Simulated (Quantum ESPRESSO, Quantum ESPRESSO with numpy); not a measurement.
# Carriers in MgO, part 6 of 6

Wanted: the gap, valleys, effective masses and constant-relaxation-time transport of MgO.

Quantum ESPRESSO 7.5; DFT PBEsol, scalar-relativistic, plane waves, PseudoDojo norm-conserving pseudopotentials.

So far. Step 6 (Bands along a path): On this path the gap is direct, 3.31 eV, with the valence top at Γ and the conduction bottom at Γ. Step 7 (Effective masses): The refined gap is 3.305 eV, within a few meV of the value on the ground-state mesh.

### Step 8. Boltzmann transport at constant relaxation time

Boltzmann transport with one relaxation time: doping only moves the chemical potential, and τ drops out of the Seebeck and Hall coefficients.

This step: DFT PBEsol, scalar-relativistic, plane waves, PseudoDojo norm-conserving pseudopotentials (Quantum ESPRESSO with numpy post-processing).

Numbers from this step:

```
hole density-of-states mass at 300 K     : 1.26 m_e, all valleys
electron density-of-states mass at 300 K : 0.353 m_e, all valleys; rough where light
gap used                                 : 3.305 eV
```

Rigid bands, constant relaxation time; rows that the mesh does not resolve are left out; y agrees with x. Transport, by row, the first 40 of 47 rows:

```
T (K)  doping (cm^-3, + holes)  mu - E_VBM (eV)  S x (uV/K)  S z (uV/K)  sigma/tau x (1/(Ω m s))  sigma/tau z (1/(Ω m s))  kappa_e/tau x (W/(m K s))  kappa_e/tau z (W/(m K s))  S² sigma/tau x (W/(m K² s))  S² sigma/tau z (W/(m K² s))  R_H, B along z (cm³/C)  Lorenz number (1e-8 V²/K²)  conductivity mass (m_e)  minority/majority carriers  mean S with tau ~ 1/DOS (uV/K)
  300                 -1.00e21            4.147       -13.2       -11.6                  5.67e19                  4.82e19                    4.14e14                    3.53e14                       9.90e9                       6.46e9                -0.00625                        2.44                    0.523                    7.70e-72                            -3.7
  300                 -3.00e20            3.723       -25.8       -25.6                  2.05e19                  1.79e19                    1.48e14                    1.29e14                      1.37e10                      1.18e10                 -0.0208                        2.41                    0.431                    3.40e-64                           -12.7
  300                 -1.00e20            3.515       -50.4         -50                  7.49e18                  6.61e18                    5.22e13                    4.61e13                      1.90e10                      1.65e10                 -0.0624                        2.32                    0.392                    3.20e-60                           -30.9
  300                 -3.00e19            3.397      -102.6      -101.3                  2.36e18                  2.11e18                    1.51e13                    1.35e13                      2.48e10                      2.17e10                  -0.208                        2.14                    0.371                    1.00e-57                             -70
  300                 -1.00e19            3.339      -174.4      -173.1                  7.99e17                  7.22e17                    4.76e12                    4.27e12                      2.43e10                      2.16e10                  -0.625                        1.98                    0.364                    2.90e-56                          -129.4
  300                 -3.00e18            3.296      -268.3      -266.9                  2.41e17                  2.18e17                    1.38e12                    1.24e12                      1.73e10                      1.56e10                   -2.09                         1.9                    0.362                    5.10e-55                          -218.6
  300                 -1.00e18            3.264        -360      -358.4                  8.04e16                  7.30e16                    4.53e11                    4.08e11                      1.04e10                       9.38e9                   -6.28                        1.88                    0.362                    5.20e-54                          -308.8
  300                 -1.00e17            3.203        -557      -555.4                  8.04e15                  7.31e15                    4.51e10                    4.06e10                       2.49e9                       2.25e9                   -62.8                        1.86                    0.361                    5.50e-52                          -505.1
  300                  1.00e17           0.1518       727.3       711.2                  1.27e15                  5.64e15                     7.54e9                    2.87e10                       6.70e8                       2.85e9                    63.1                        1.78                     1.03                    5.60e-52                           658.2
  300                  1.00e18            0.092       529.1         513                  1.27e16                  5.64e16                    7.54e10                    2.87e11                       3.55e9                      1.48e10                    6.31                        1.79                     1.03                    5.50e-54                           460.1
  300                  3.00e18           0.0632         435       418.8                  3.80e16                  1.69e17                    2.27e11                    8.61e11                       7.19e9                      2.96e10                     2.1                        1.79                     1.04                    6.00e-55                           366.2
  300                  1.00e19           0.0304       333.2         317                  1.26e17                  5.57e17                    7.60e11                    2.87e12                      1.40e10                      5.59e10                   0.632                        1.81                     1.04                    5.10e-56                           265.1
  300                  3.00e19          -0.0026         244       227.4                  3.75e17                  1.63e18                    2.31e12                    8.61e12                      2.24e10                      8.41e10                   0.211                        1.86                     1.07                    4.70e-57                           177.4
  300                  1.00e20          -0.0485       157.3       139.1                  1.22e18                  5.01e18                    7.93e12                    2.84e13                      3.02e10                      9.69e10                  0.0636                        1.98                     1.13                    2.40e-58                              94
  300                  3.00e20          -0.1117        97.5        76.8                  3.53e18                  1.26e19                    2.45e13                    7.90e13                      3.36e10                      7.44e10                  0.0214                        2.17                     1.29                    6.90e-60                            38.4
  300                  1.00e21          -0.2228        61.7        38.3                  1.09e19                  2.81e19                    8.35e13                    2.09e14                      4.14e10                      4.13e10                 0.00623                        2.51                     1.69                    2.80e-62                             3.1
  600                 -1.00e21            4.143       -25.3       -23.9                  5.65e19                  4.80e19                    8.18e14                    6.95e14                      3.63e10                      2.76e10                -0.00626                        2.41                    0.525                    1.90e-36                            -7.8
  600                 -3.00e20            3.717       -50.8       -50.4                  2.03e19                  1.77e19                    2.83e14                    2.47e14                      5.25e10                      4.50e10                 -0.0208                        2.32                    0.435                    2.40e-32                           -26.2
  600                 -1.00e20            3.504       -96.1       -95.2                  7.37e18                  6.50e18                    9.53e13                    8.40e13                      6.80e10                      5.88e10                 -0.0625                        2.16                    0.398                    4.40e-30                           -62.4
  600                 -3.00e19            3.373      -172.2      -170.8                  2.30e18                  2.05e18                    2.73e13                    2.42e13                      6.83e10                      5.98e10                  -0.208                        1.98                    0.381                    1.80e-28                          -128.7
  600                 -1.00e19            3.295      -257.1      -255.5                  7.77e17                  6.95e17                    8.84e12                    7.85e12                      5.14e10                      4.54e10                  -0.625                        1.89                    0.376                    2.50e-27                          -208.1
  600                 -3.00e18            3.224      -357.2      -355.5                  2.34e17                  2.10e17                    2.62e12                    2.33e12                      2.99e10                      2.65e10                   -2.09                        1.86                    0.374                    3.30e-26                          -305.7
  600                 -1.00e18            3.165      -450.8      -449.1                  7.82e16                  7.01e16                    8.68e11                    7.72e11                      1.59e10                      1.41e10                   -6.26                        1.85                    0.373                    3.10e-25                          -398.6
  600                 -1.00e17            3.045      -648.7        -647                  7.82e15                  7.02e15                    8.67e10                    7.71e10                       3.29e9                       2.94e9                   -62.6                        1.84                    0.373                    3.10e-23                          -596.2
  600                  1.00e17           0.3664       848.5       815.7                  1.17e15                  4.28e15                    1.75e10                    5.30e10                       8.41e8                       2.85e9                    63.6                        2.22                     1.28                    3.20e-23                           750.7
  600                  1.00e18           0.2472       650.2       617.4                  1.17e16                  4.28e16                    1.75e11                    5.30e11                       4.94e9                      1.63e10                    6.36                        2.22                     1.28                    3.10e-25                           552.4
  600                  3.00e18           0.1902       555.8         523                  3.50e16                  1.28e17                    5.26e11                    1.59e12                      1.08e10                      3.51e10                    2.12                        2.22                     1.28                    3.50e-26                           457.9
  600                  1.00e19            0.127       452.9       420.1                  1.16e17                  4.25e17                    1.76e12                    5.31e12                      2.39e10                      7.50e10                   0.636                        2.23                     1.28                    3.10e-27                             355
  600                  3.00e19           0.0677       360.8       327.8                  3.48e17                  1.26e18                    5.29e12                    1.60e13                      4.53e10                      1.35e11                   0.212                        2.27                      1.3                    3.30e-28                           262.5
  600                  1.00e20          -0.0028       265.4       232.1                  1.14e18                  3.98e18                    1.78e13                    5.38e13                      8.07e10                      2.14e11                  0.0636                        2.38                     1.35                    2.50e-29                           165.9
  600                  3.00e20          -0.0802       191.6         159                  3.33e18                  1.06e19                    5.47e13                    1.65e14                      1.22e11                      2.67e11                  0.0211                        2.65                     1.47                    1.90e-30                              88
  600                  1.00e21          -0.1904       141.4       121.8                  1.02e19                  2.64e19                    1.80e14                    5.58e14                      2.04e11                      3.92e11                 0.00614                        3.27                     1.81                    6.60e-32                            22.7
  900                 -3.00e20            3.707       -74.9       -74.1                  2.00e19                  1.75e19                    4.02e14                    3.49e14                      1.13e11                      9.60e10                 -0.0209                        2.22                     0.44                    1.80e-21                           -40.9
  900                 -1.00e20            3.485      -133.7      -132.6                  7.22e18                  6.35e18                    1.33e14                    1.16e14                      1.29e11                      1.12e11                 -0.0626                        2.04                    0.407                    9.20e-20                           -91.7
  900                 -3.00e19            3.335      -220.1      -218.6                  2.24e18                  1.98e18                    3.86e13                    3.40e13                      1.09e11                      9.49e10                  -0.209                        1.91                    0.392                    2.10e-18                          -171.7
  900                 -1.00e19            3.232      -309.1      -307.5                  7.55e17                  6.70e17                    1.27e13                    1.12e13                      7.21e10                      6.34e10                  -0.626                        1.86                    0.388                    2.40e-17                          -257.8
  900                 -3.00e18            3.132      -410.8      -409.2                  2.27e17                  2.02e17                    3.78e12                    3.33e12                      3.84e10                      3.38e10                   -2.09                        1.84                    0.386                    2.90e-16                          -358.2
  900                 -1.00e18            3.045      -504.9      -503.2                  7.58e16                  6.75e16                    1.26e12                    1.11e12                      1.93e10                      1.71e10                   -6.26                        1.84                    0.386                    2.70e-15                          -451.9
  900                 -1.00e17            2.866        -703      -701.4                  7.59e15                  6.75e15                    1.25e11                    1.11e11                       3.75e9                       3.32e9                   -62.6                        1.83                    0.386                    2.70e-13                          -649.9
  900                  1.00e17           0.6212         955       930.8                  1.01e15                  3.18e15                    2.57e10                    9.25e10                       9.19e8                       2.76e9                    64.2                        3.08                     1.63                    2.70e-13                           818.9
```

Mean of the diagonal. Seebeck coefficient against p-type doping:

```
p-type doping (cm^-3)  300 K (μV/K)  600 K (μV/K)  900 K (μV/K)
               1.0e17           722           838           947
               1.0e18           524           639           749
               3.0e18           430           545           654
               1.0e19           328           442           551
               3.0e19           238           350           458
               1.0e20           151           254           360
               3.0e20          90.6           181           280
               1.0e21          53.9           135           214
```

The density of states has structure finer than the step of the table below, so its rows give means over 0.2 eV, whole bins alone (the curve runs from -1.5 to 4.78 eV). Peaks (eV: height): -1.30: 4.33, -1.14: 4.70, -0.54: 5.64.

Table of density of states by energy, zero at the valence-band maximum; means over each step:

```
energy (eV)  density of states (states/eV/cell)
       -1.4                                3.32
       -1.2                                3.38
       -1.0                                3.74
       -0.8                                5.01
       -0.6                                5.25
       -0.4                                3.22
       -0.2                               0.347
        0.0                              0.0498
        0.2                                   0
        0.4                                   0
        0.6                                   0
        0.8                                   0
        1.0                                   0
        1.2                                   0
        1.4                                   0
        1.6                                   0
        1.8                                   0
        2.0                                   0
        2.2                                   0
        2.4                                   0
        2.6                                   0
        2.8                                   0
        3.0                                   0
        3.2                              2.0e-4
        3.4                              0.0198
        3.6                              0.0404
        3.8                              0.0594
        4.0                              0.0793
        4.2                               0.101
        4.4                               0.127
        4.6                               0.153
```

Settings: bands on 18×18×14 points, 1883 star functions (5 a point), sums on 108×108×77; no shift of the gap.

The thermal density-of-states mass of electrons, 0.35 mₑ, agrees with 0.35 mₑ from the curvature and the valley count.

### Step 9. Results

- gap: 3.305 eV, direct
- valence-band maximum: Γ
- conduction-band minimum: Γ
- electron masses (mₑ): 0.337, 0.337, 0.371
- hole masses (mₑ): 0.393, 2.03, 2.04
- Seebeck coefficient at 300 K, n-type 1e19 cm⁻³ (x, y, z): -174, -174, -173 µV/K
- Seebeck coefficient at 300 K, p-type 1e19 cm⁻³ (x, y, z): 333, 333, 317 µV/K

**Reading.** MgO has a direct gap of 3.31 eV at this level, from Γ to Γ, with conductivity masses of 0.35 mₑ (from the curvature) for electrons and 0.85 mₑ for holes. The conduction valley is nearly isotropic. At 1e20 cm⁻³ and 300 K the power factor over τ is larger for holes, by a factor of 2.9; equal relaxation times are assumed, which favours heavy bands. Between 1e17 and 1e18 cm⁻³ the Seebeck coefficient of holes falls by 198 µV/K, the (k/e) ln 10 = 198 µV/K a decade of a non-degenerate gas. The Lorenz number goes from 1.78 there (1.86 for one parabolic band at constant τ) to 2.51 at 1e21 cm⁻³, near the degenerate limit of 2.44, in 1e-8 V²/K². Semilocal functionals usually give gaps that are too small, and light masses that are too light along with them.

Wall times in the study that this comes from, which may hold more runs than are used here (Quantum ESPRESSO's pw.x, PBEsol, MgO, 4 atoms, cutoff 84 Ry), all on 4 MPI ranks of Arm Neoverse V1, shared host:

| run | k-mesh | dense mesh | runs | wall time |
| --- | --- | --- | --- | --- |
| SCF | 6×6×4 | – | 1 | 6.4 s |
| cell relaxation | 9×9×6 | – | 1 | 71 s |
| SCF | 9×9×6 | – | 1 | 14 s |
| states at fixed density | 18×18×14 | 18×18×14 | 1 | 49 s |
| bands at fixed density | – | – | 2 | 13 to 23 s each |

Each time is that of one step. Some steps read the files of earlier runs, which need not all be listed here.

[Launcher and loader lines and one remark on files are left out of these logs.]

[Logs are printed without paths, hosts, clocks, repeated set-up lines and the standing remarks that a program may print on its own settings, such as how far it seeks lower states.]

[Hosts, paths, dates, database ids (printed as entryN), source tags and the programs' standing remarks are cut or masked in the printed files.]
